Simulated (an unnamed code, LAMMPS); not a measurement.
# Aqueous Cs+ and SO4 2-, 1.9 mol of salt per kg of water at 330 K (94 atoms): cheaper and dearer calculations compared

One fixed geometry of aqueous Cs+ and SO4 2-, 1.9 mol of salt per kg of water at 330 K (94 atoms) is solved on a ladder of settings. A setting counts as converged where the r.m.s. difference of forces stays under 1 % of the r.m.s. force.

Program: the unnamed code. Level of theory: Kohn-Sham DFT, PBE+D4, PAW (set soft_2), plane waves. Results are calculated unless marked as measured.

## Step 1: The starting structure

The cell holds 94 atoms: 33 O, 1 S, 58 H and 2 Cs. Its edges and angles: a = 9.892 Å, b = 9.892 Å, c = 9.892 Å, α = 90.0°, β = 90.0°, γ = 90.0°. 29 H2O, 2 Cs+, 1 SO4 2- placed at random, at 1.52 g/cm³; overlaps pushed apart, then 10 ps at 420 K with Joung-Cheatham ions (J. Phys. Chem. B 112, 9020 (2008)); MMFF94 bonds, angles, torsions, charges and radii (Halgren, J. Comput. Chem. 17, 490 (1996)) in harmonic and 12-6 forms; SPC/E water (Berendsen, Grigera and Straatsma, J. Phys. Chem. 91, 6269 (1987)). Snapshot after 20 ps at 330 K and fixed volume.

Before any run, some limits are plain. The network of contacts between molecules at the start is that of the classical potential that made the cell, and needn't be the one that DFT or experiment would give. The concentration wasn't checked against solubility and may exceed it. The density was typed from a rule of thumb and may lie off the real one at this temperature. Only the Γ point is sampled in the main run, in a cell whose shortest periodic width is 10 Å. The levels lack spin–orbit coupling, which is large for the heavy elements here.

## Step 2: How the cell was made

A classical potential makes the cell, at a small fraction of what the same run would cost in DFT.

This step: classical MD, Joung-Cheatham ions (J. Phys. Chem. B 112, 9020 (2008)); MMFF94 bonds, angles, torsions, charges and radii (Halgren, J. Comput. Chem. 17, 490 (1996)) in harmonic and 12-6 forms; SPC/E water (Berendsen, Grigera and Straatsma, J. Phys. Chem. 91, 6269 (1987)) (LAMMPS 22 Jul 2025 - Update 4).

File in.lmp:

```
# aqueous Cs+ and SO4 2-, 1.9 mol of salt per kg of water
units real
atom_style full
boundary p p p
bond_style harmonic
angle_style harmonic
dihedral_style opls
improper_style harmonic
special_bonds lj 0 0 0.5 coul 0 0 0.75
read_data data.lmp
neigh_modify delay 0 every 1 check yes one 4000
comm_modify cutoff 12.0
timestep 0.5
thermo_style custom step time temp pe press density
thermo_modify norm yes
# push overlapping molecules apart
pair_style soft 2.6
pair_coeff * * 0.0
variable a equal ramp(1,60)
fix ad all adapt 1 pair soft a * * v_a
velocity all create 420 873267 mom yes dist gaussian
fix lim all nve/limit 0.03
fix lan all langevin 420 420 50 873268 zero yes
thermo 1000
run 3000 post no
unfix ad
pair_style lj/cut/coul/long 8.9
pair_modify mix arithmetic tail yes
pair_coeff 1 1 0.0763 3.0960   # O
pair_coeff 2 2 0.2681 3.4180   # S
pair_coeff 3 3 0.1553 3.1660   # O
pair_coeff 4 4 0.0000 1.0000   # H
pair_coeff 5 5 0.0899 3.6010   # Cs
kspace_style pppm 1.0e-4
# [... 18 lines left out ...]
compute msd all msd com yes
thermo 5000
fix md all nvt temp 330 330 100
run 20000 post no
print "== T330: mean square displacement over the hold $(c_msd[4]:%.2f) A^2"
unfix md
uncompute msd
write_dump all custom T330.dump id type xs ys zs modify sort id
```

The run is started by

```sh
> lmp -in in.lmp -log none -nocite
```

Numbers of over 12 decimals in the logs are rounded to 6 here.

The program printed:

```text
LAMMPS (22 Jul 2025 - Update 4)
Reading data file ...
  orthogonal box = (0 0 0) to (9.89209 9.89209 9.89209)
  94 atoms
  orthogonal box = (0 0 0) to (9.89209 9.89209 9.89209)
  62 bonds
  35 angles
   Step          Time           Temp          PotEng         Press         Density
         0   0              420            0.51500323     3683.1007      1.5169997
      1000   500            405.09865      1.2674908      20476.69       1.5169997
      2000   1000           362.55779      1.0939285      32136.98       1.5169997
      3000   1500           396.28304      0.99627551     43472.018      1.5169997
PPPM initialization ...
  G vector (1/distance) = 0.32664838
  grid = 8 8 8
  estimated relative force accuracy = 2.6211035e-05
   Step          Time           Temp          PotEng         Press         Density
      3000   1500           396.28304     -1.2229395      44768.736      1.5169997
[... 13 lines left out ...]
      2000   1000           392.20334     -7.5222888      2496.533       1.5169997
   Step          Time           Temp          PotEng         Press         Density
      2000   1000           569.92048     -8.0401239      3354.6015      1.5169997
[... 5 lines left out ...]
   Step          Time           Temp          PotEng         Press         Density
[... 4 lines left out ...]
   Step          Time           Temp          PotEng         Press         Density
[... 2 lines left out ...]
     25000   24000          372.31086     -7.7539966      7573.2153      1.5169997
     30000   29000          340.25042     -7.8244916      1318.0936      1.5169997
     35000   34000          258.64828     -7.7178262     -6531.6113      1.5169997
     37000   36000          321.8439      -7.7728145     -3796.8741      1.5169997
== T330: mean square displacement over the hold 29.48 A^2
```

The input also reads data.lmp (atoms, bonds and types; not printed here).

## Step 3: Plane-wave single point

This run is the reference for what follows, at a cutoff of 420 eV.

File input.yaml:

```yaml
crystal:
  lattice:
    - [9.89209, 0.0, 0.0]
    - [0.0, 9.89209, 0.0]
    - [0.0, 0.0, 9.89209]
  atoms:
    - { symbol: O, position: [0.53645, 0.38064, 0.20999] }
    - { symbol: S, position: [0.50158, 0.40515, 0.34903] }
    - { symbol: O, position: [0.35548, 0.42921, 0.35557] }
    - { symbol: O, position: [0.52873, 0.2986, 0.44768] }
    - { symbol: O, position: [0.56569, 0.52713, 0.39317] }
    - { symbol: O, position: [0.10092, 0.97226, 0.67089] }
    - { symbol: H, position: [0.10101, 0.00638, 0.76606] }
    - { symbol: H, position: [0.09472, 0.05043, 0.60709] }
    - { symbol: O, position: [0.30599, 0.59737, 0.84786] }
    - { symbol: H, position: [0.36027, 0.5298, 0.89989] }
    - { symbol: H, position: [0.35731, 0.62557, 0.76546] }
    - { symbol: O, position: [0.26156, 0.96268, 0.12443] }
    - { symbol: H, position: [0.29723, 0.00283, 0.21008] }
    - { symbol: H, position: [0.30246, 0.8713, 0.11045] }
    - { symbol: O, position: [0.36406, 0.10645, 0.35733] }
    - { symbol: H, position: [0.27738, 0.15353, 0.3352] }
    - { symbol: H, position: [0.43411, 0.17487, 0.38242] }
    - { symbol: O, position: [0.74804, 0.1889, 0.86756] }
    - { symbol: H, position: [0.8265, 0.20868, 0.80697] }
    - { symbol: H, position: [0.66512, 0.23374, 0.83104] }
    - { symbol: O, position: [0.99304, 0.72504, 0.32185] }
    - { symbol: H, position: [0.94413, 0.65117, 0.37052] }
    - { symbol: H, position: [0.95782, 0.81469, 0.35255] }
    - { symbol: O, position: [0.41844, 0.10716, 0.92554] }
    - { symbol: H, position: [0.36402, 0.07419, 0.0041] }
    - { symbol: H, position: [0.38015, 0.06956, 0.83987] }
    - { symbol: O, position: [0.88899, 0.51652, 0.92055] }
    - { symbol: H, position: [0.94969, 0.58028, 0.97025] }
    - { symbol: H, position: [0.80015, 0.51038, 0.9684] }
    - { symbol: O, position: [0.55513, 0.30988, 0.70787] }
    - { symbol: H, position: [0.474, 0.36314, 0.73616] }
    - { symbol: H, position: [0.56029, 0.3074, 0.60694] }
    - { symbol: O, position: [0.61311, 0.76712, 0.31931] }
    - { symbol: H, position: [0.5261, 0.8131, 0.29617] }
    - { symbol: H, position: [0.59364, 0.67678, 0.36027] }
    - { symbol: O, position: [0.10969, 0.0357, 0.91619] }
    - { symbol: H, position: [0.09369, 0.1355, 0.91419] }
    - { symbol: H, position: [0.17713, 0.01383, 0.98825] }
    - { symbol: O, position: [0.1473, 0.26418, 0.26204] }
    - { symbol: H, position: [0.21858, 0.31481, 0.31279] }
    - { symbol: H, position: [0.14644, 0.2947, 0.16568] }
    - { symbol: O, position: [0.79138, 0.68599, 0.70493] }
    - { symbol: H, position: [0.8906, 0.6679, 0.71187] }
    - { symbol: H, position: [0.74087, 0.61881, 0.76109] }
    - { symbol: O, position: [0.4129, 0.75104, 0.03672] }
    - { symbol: H, position: [0.39173, 0.7015, 0.12226] }
    - { symbol: H, position: [0.35413, 0.71623, 0.9622] }
    - { symbol: O, position: [0.40567, 0.3902, 0.99119] }
    - { symbol: H, position: [0.44058, 0.30397, 0.95165] }
    - { symbol: H, position: [0.44808, 0.40537, 0.08169] }
    - { symbol: O, position: [0.72255, 0.14304, 0.12965] }
    - { symbol: H, position: [0.7487, 0.16727, 0.03505] }
    - { symbol: H, position: [0.66272, 0.21516, 0.16758] }
    - { symbol: O, position: [0.82952, 0.96984, 0.31257] }
    - { symbol: H, position: [0.79109, 0.03523, 0.24574] }
    - { symbol: H, position: [0.76694, 0.89105, 0.32243] }
    - { symbol: O, position: [0.07829, 0.67668, 0.69278] }
    - { symbol: H, position: [0.06867, 0.7761, 0.67719] }
    - { symbol: H, position: [0.16815, 0.65775, 0.73505] }
    - { symbol: O, position: [0.18764, 0.41468, 0.57575] }
    - { symbol: H, position: [0.25029, 0.44085, 0.50085] }
    - { symbol: H, position: [0.11977, 0.48821, 0.59015] }
    - { symbol: O, position: [0.99502, 0.73836, 0.03435] }
    - { symbol: H, position: [0.00727, 0.71129, 0.13098] }
    - { symbol: H, position: [0.01752, 0.83634, 0.0237] }
    - { symbol: O, position: [0.1437, 0.30936, 0.96406] }
    - { symbol: H, position: [0.0962, 0.38339, 0.91424] }
    - { symbol: H, position: [0.24354, 0.32464, 0.95995] }
    - { symbol: O, position: [0.27782, 0.66006, 0.26167] }
    - { symbol: H, position: [0.32541, 0.58116, 0.30326] }
    - { symbol: H, position: [0.18018, 0.65811, 0.28778] }
    - { symbol: O, position: [0.94736, 0.35965, 0.71749] }
    - { symbol: H, position: [0.04576, 0.37643, 0.70151] }
    - { symbol: H, position: [0.91586, 0.41566, 0.79553] }
    - { symbol: O, position: [0.64958, 0.91087, 0.62395] }
    - { symbol: H, position: [0.55277, 0.88206, 0.6279] }
    - { symbol: H, position: [0.70922, 0.82943, 0.62936] }
    - { symbol: O, position: [0.3369, 0.91256, 0.54599] }
    [... 10 atom lines left out ...]
    - { symbol: H, position: [0.47565, 0.58649, 0.55889] }
    - { symbol: O, position: [0.07772, 0.17883, 0.50006] }
    - { symbol: H, position: [0.11641, 0.26994, 0.52061] }
    - { symbol: H, position: [0.06975, 0.16742, 0.39994] }
    - { symbol: Cs, position: [0.78974, 0.2129, 0.49644] }
    - { symbol: Cs, position: [0.66384, 0.88905, 0.94939] }
kpoints:
  mp_grid: { grid: [1, 1, 1] }
hamiltonian:
  xc: pbe
  dispersion: d4
scf:
  occupations: { method: gaussian, width: 0.025 }
output:
  forces: true
  stress: true
  populations: true
  dos:
    method: { smearing: { sigma: 0.15 } }
    de: 0.1
    projected: { site_lists: { Cs: [Cs], H: [H], O: [O], S: [S] } }
  eigenvalues: true
  bader: true
  write_density: true
  write_potential: true
  volumetric_format: npy
```

The run is started by

```sh
> dft run input.yaml --threads 4 --pin off --max-ram 8192MiB --backend cpu --events-out ev --progress --plain --runs-dir out
```

The program printed:

```text
Engine: dft, aarch64-unknown-linux-gnu
Pseudopotentials: kind: paw
Pseudopotential: O, paw, valence charge 6, recommended cutoff 420 eV (normal), O.paw
Pseudopotential: S, paw, valence charge 6, recommended cutoff 420 eV (normal), S.paw
Pseudopotential: H, paw, valence charge 1, recommended cutoff 420 eV (normal), H.paw
Pseudopotential: Cs, paw, valence charge 9, recommended cutoff 420 eV (normal), Cs.paw
[... 5 lines on functional and potentials left out ...]
Crystal: 94 atoms, lattice volume = 967.975 Å³
Basis set: ecut = 420 eV, 18949 PW (Γ), exchange–correlation on 144×144×144 points (8 copies of the dense FFT grid, shifted against one another)
Bands: 234, of which v1, the nominal top of the filled ones, is band 140 counted from 1 (139 counted from 0)
Symmetry: 1 space group operations
Space group: P1 (ITA 1), of the structure as read, at distance tolerance 9.9e-5 Å
k-points: 1
[... 9 lines on functional and potentials left out ...]
Initial density: superposition of atomic densities (neutral atoms: chi_scale 0, normalization atom), corrected by the library's trained network
Initial wavefunctions: pseudopotential atomic-orbital guess
Functional: x = pbe(κ = 0.804, μ = 0.219515), c = pbe(β = 0.066725)
SCF iter   1: F=—  HF=-31905.796685 eV  |F-HF|=—  |Δ(HF+E_count)|=         —  Δρ=3.13e-3  dr2=8.90e-2  ethr=1.77e-3  ⟨swp⟩=6.0  Hψ=1104  notcnv=0  defer=51
preconditioner: auto → Resta (q_TF=auto, 2.219 Å⁻¹)  ε∞=2.3  [insulator: Δε(μ)=4.322 eV  Ē_g=17.446 eV  σ=0.025 eV  W_gap=1.00  n_scr=178 (ndim 8)  ℏωp=19.9 eV  f_vac=0.236  D(μ)=0.00/eV (n_scr^D=0)  ε∞_Penn≈2.3]
SCF iter   2: F=—  HF=-31905.738372 eV  |F-HF|=—  |Δ(HF+E_count)|=   5.83e-2  Δρ=1.57e-3  dr2=1.93e-2  ethr=3.18e-5  ⟨swp⟩=2.0  Hψ=416  notcnv=0  defer=87
SCF iter   3: F=—  HF=-31905.729025 eV  |F-HF|=—  |Δ(HF+E_count)|=   9.35e-3  Δρ=6.20e-4  dr2=4.76e-3  ethr=6.88e-6  ⟨swp⟩=2.0  Hψ=294  notcnv=0  defer=87
SCF iter   4: F=—  HF=-31905.727948 eV  |F-HF|=—  |Δ(HF+E_count)|=   1.08e-3  Δρ=1.62e-4  dr2=3.68e-4  ethr=1.70e-6  ⟨swp⟩=2.0  Hψ=294  notcnv=0  defer=87
SCF iter   5: F=—  HF=-31905.728031 eV  |F-HF|=—  |Δ(HF+E_count)|=   8.27e-5  Δρ=8.32e-5  dr2=5.98e-5  ethr=1.31e-7  ⟨swp⟩=2.0  Hψ=286  notcnv=0  defer=87
SCF iter   6: F=—  HF=-31905.728953 eV  |F-HF|=—  |Δ(HF+E_count)|=   9.22e-4  Δρ=3.66e-5  dr2=1.06e-5  ethr=2.13e-8  ⟨swp⟩=2.0  Hψ=287  notcnv=0  defer=87
SCF iter   7: F=—  HF=-31905.728953 eV  |F-HF|=—  |Δ(HF+E_count)|=   7.22e-7  Δρ=1.10e-5  dr2=1.06e-6  ethr=3.80e-9  ⟨swp⟩=2.0  Hψ=287  notcnv=0  defer=87
SCF iter   8: F=—  HF=-31905.728953 eV  |F-HF|=—  |Δ(HF+E_count)|=   3.47e-7  Δρ=4.41e-6  dr2=1.71e-7  ethr=3.79e-10  ⟨swp⟩=3.0  Hψ=288  notcnv=0  defer=87
SCF iter   9: F=-31905.728953 eV  HF=-31905.728953 eV  |F-HF|=4.03e-9  |Δ(HF+E_count)|=   1.26e-8  Δρ=1.51e-6  dr2=1.89e-8  ethr=3.57e-11  ⟨swp⟩=20.0  Hψ=2285  notcnv=0
WARN: dispersion: an atom stands within reach of a switch of its C6 between two reference coordination numbers of its element: through that C6 alone, e_disp changes by 0.025 eV or more while the distances to its neighbours run over a stretch of 0.05 Å that contains this geometry (sites counted from 0 in the run's list of atoms or, [...]
SCF 1 converged in 9 iterations: F = -31905.728953 eV  dr2 = 1.89e-8
  greatest PAW one-centre occupation: 0.926 electrons in one spin orbital (limit 2), on the Cs atom at site 92 (counted from 0), in its partial waves of l = 0
SCF converged after 9 iterations
Free energy (F): -31905.728953 eV
Harris-Foulkes:  -31905.728953 eV  (|F-HF|=4.03e-9)
Internal energy: -31905.728953 eV  (E = F + TS)
E sigma→0 (E₀):  -31905.728953 eV
Fermi energy:    1.020510 eV
--- Per-component energies (eV) ---
  E_band       = -2423.487238
  E_kinetic    = 6990.040382
  E_local      = -21698.464184  (includes V_loc(G=0)·N_el)
  E_nonlocal   = 1772.929692
  E_hartree    = 7946.503392
  E_xc         = -3383.012387
  E_vxc        = -4094.533471  (∫ρ·V_xc dr)
  E_paw        = -16000.968235  (= ΣΔE_a)
  E_vpaw       = -1286.477826  (= ΣTr[D̂ρ^β])
  E_aug_tail   = 0.015439  (compensation charges beyond the density's cutoff)
  E_ewald      = -7529.054590
  E_disp       = -3.718463  (pairwise vdW)
  E_smearing   = -0.000000  (= −TS)
  E_closure    = -0.000000  (closes the sum)
  Σ components = -31905.728953   (vs F -31905.728953, Δ=0.00e0)
--- Forces (eV/Å), atoms counted from 1 ---
  atom   1  O      1.13138781    -2.11966480    -1.87102696
  atom   2  S     -2.86670424     0.25213680     1.45224162
  atom   3  O     -2.00984484    -0.14318638    -0.00606203
  atom   4  O      0.82065558    -1.64411914    -0.31519310
  atom   5  O      2.05449159     2.15671156     1.57386466
  atom   6  O     -0.11067760    -0.29824100    -0.71153958
  atom   7  H      0.23311273    -0.27515765    -0.07418010
  atom   8  H     -0.12815407    -0.20346829     0.24448562
  atom   9  O      0.24149765     0.35059467    -0.28424055
  atom  10  H     -0.31320557     0.03029087    -0.43703126
  atom  11  H      0.08715678    -0.39815188     0.14620173
  atom  12  O      0.33640049     0.31074535     0.54187532
  atom  13  H     -0.10220152    -0.42768274    -0.70153991
  atom  14  H      0.19047919     0.45231407     0.01308408
[...]
atom  93  Cs     0.61689563    -0.99892986     0.26533232
  atom  94  Cs     0.21377010    -0.15804245     0.02659077
  max |Σ_I F_I| component: 2.26e-5 eV/Å
--- Stress (GPa, compression-positive) ---
       -0.542059       0.259054       0.285453
        0.259054       0.184393       0.280757
        0.285453       0.280757       0.322686
  P = ⅓ Tr σ = -0.0117 GPa (-0.117 kbar)
--- Band table (eV) ---
  k-point 0: bands = ["-25.4597", "-21.4910", "-21.1305", "-20.6321", [... 218 levels ...], "11.3010", "11.4034", "11.4355", "11.5704", "11.5806", "11.5925", "11.7041", "11.7469", "11.7659", "11.7961", "11.9418", "11.9646"]
--- Löwdin populations: 94 sites ---
  site symbol       q [e]
     0      O      6.7336
     1      S      3.4497
     2      O      6.7744
[...]
93     Cs      8.1130
  spilling = 0.011444 (of n_electrons = 280.000000)
--- Bader charges: 94 sites ---
  site symbol  charge [e]  shift [e]
     0      O     -1.4067     0.0046
     1      S      4.0793     0.0221
     2      O     -1.4038     0.0064
[...]
93     Cs      0.9034     0.0000
  estimated error of the sums over rays = 3.2e-4 e
```

The job ended after 5.5 min (4 threads of Arm Neoverse V1, shared host; peak memory 1.1 GiB).

Reading the cycles: dr2 is the Hartree energy of the density residual (eV), the measure of convergence; HF is the Harris–Foulkes estimate of the energy, which meets the free energy F at convergence.

The program notes that the dispersion model switches parameters near this geometry.

Read from the output:

| Item | Value |
| --- | --- |
| free energy | -31905.7290 eV |
| free energy per atom | -339.4226 eV/atom |
| SCF cycles | 9 |
| pressure | -0.01166 GPa |
| r.m.s. force component | 0.6462 eV/Å |
| longest force | 3.369 eV/Å |
| Fermi energy | 1.021 eV |
| gap (highest filled to lowest empty level) | 4.241 eV |
| spilling of the projection | 0.01144 |

The r.m.s. force component of 0.65 eV/Å and the pressure of -0.012 GPa set the scale for the differences below.

## Step 4: Accuracy high

The program's preset is set to high. The cutoff stays at 420 eV, so this doesn't test the plane-wave basis.

input.yaml, as its differences from that of step 3:

```diff
@@ -23,5 +23,2 @@
   eigenvalues: true
-  bader: true
-  write_density: true
-  write_potential: true
-  volumetric_format: npy
+accuracy: high
```

The program printed:

```text
[...]
Crystal: 94 atoms, lattice volume = 967.975 Å³
Basis set: ecut = 420 eV, 18949 PW (Γ), exchange–correlation on 160×160×160 points (8 copies of the dense FFT grid, shifted against one another)
Bands: 234, of which v1, the nominal top of the filled ones, is band 140 counted from 1 (139 counted from 0)
Symmetry: 1 space group operations
[...]
k-points: 1
[...]
SCF iter   1: F=—  HF=-31905.796601 eV  |F-HF|=—  |Δ(HF+E_count)|=         —  Δρ=3.13e-3  dr2=8.89e-2  ethr=1.77e-3  ⟨swp⟩=6.0  Hψ=1104  notcnv=0  defer=51
[...]
SCF iter  10: F=—  HF=-31905.728953 eV  |F-HF|=—  |Δ(HF+E_count)|=   9.30e-9  Δρ=4.87e-7  dr2=2.15e-9  ethr=6.73e-12  ⟨swp⟩=2.0  Hψ=287  notcnv=0
SCF iter  11: F=-31905.728953 eV  HF=-31905.728953 eV  |F-HF|=3.20e-10  |Δ(HF+E_count)|=   1.04e-9  Δρ=2.94e-7  dr2=6.32e-10  ethr=1.00e-12  ⟨swp⟩=4.0  Hψ=623  notcnv=0
[...]
SCF 1 converged in 11 iterations: F = -31905.728953 eV  dr2 = 6.32e-10
[...]
SCF converged after 11 iterations
Free energy (F): -31905.728953 eV
[...]
Internal energy: -31905.728953 eV  (E = F + TS)
E sigma→0 (E₀):  -31905.728953 eV
Fermi energy:    1.020514 eV
[...]
Σ components = -31905.728953   (vs F -31905.728953, Δ=0.00e0)
--- Forces (eV/Å), atoms counted from 1 ---
  atom   1  O      1.13141305    -2.11967436    -1.87106960
  atom   2  S     -2.86671072     0.25212241     1.45220455
  atom   3  O     -2.00987468    -0.14317178    -0.00604612
  atom   4  O      0.82066466    -1.64411029    -0.31517457
[...]
atom  94  Cs     0.21377303    -0.15803908     0.02658982
  max |Σ_I F_I| component: 6.62e-6 eV/Å
--- Stress (GPa, compression-positive) ---
       -0.542021       0.259053       0.285448
        0.259052       0.184417       0.280755
        0.285448       0.280755       0.322729
  P = ⅓ Tr σ = -0.0116 GPa (-0.116 kbar)
--- Band table (eV) ---
[...]
--- Löwdin populations: 94 sites ---
  site symbol       q [e]
     0      O      6.7336
     1      S      3.4497
     2      O      6.7743
[...]
93     Cs      8.1130
  spilling = 0.011444 (of n_electrons = 280.000000)
```

It took 14 s on 4 threads; peak memory 1.1 GiB.

Forces differ from the reference by 0.008 meV/Å r.m.s., 0.0012 % of their size, well within a tolerance of 1 %.

(Part 1 of 4 ends here.)

[Logs are printed without paths, hosts, clocks, repeated set-up lines and the standing remarks that a program may print on its own settings, such as how far it seeks lower states.]

[Hosts, paths, dates, database ids (printed as entryN), source tags and the programs' standing remarks are cut or masked in the printed files.]

[The MMFF94 radii named for the starting cell were scaled by 0.96; in molecules described by MMFF94, hydrogen bound to N, O or S took a small fixed 12-6 site in their place.]
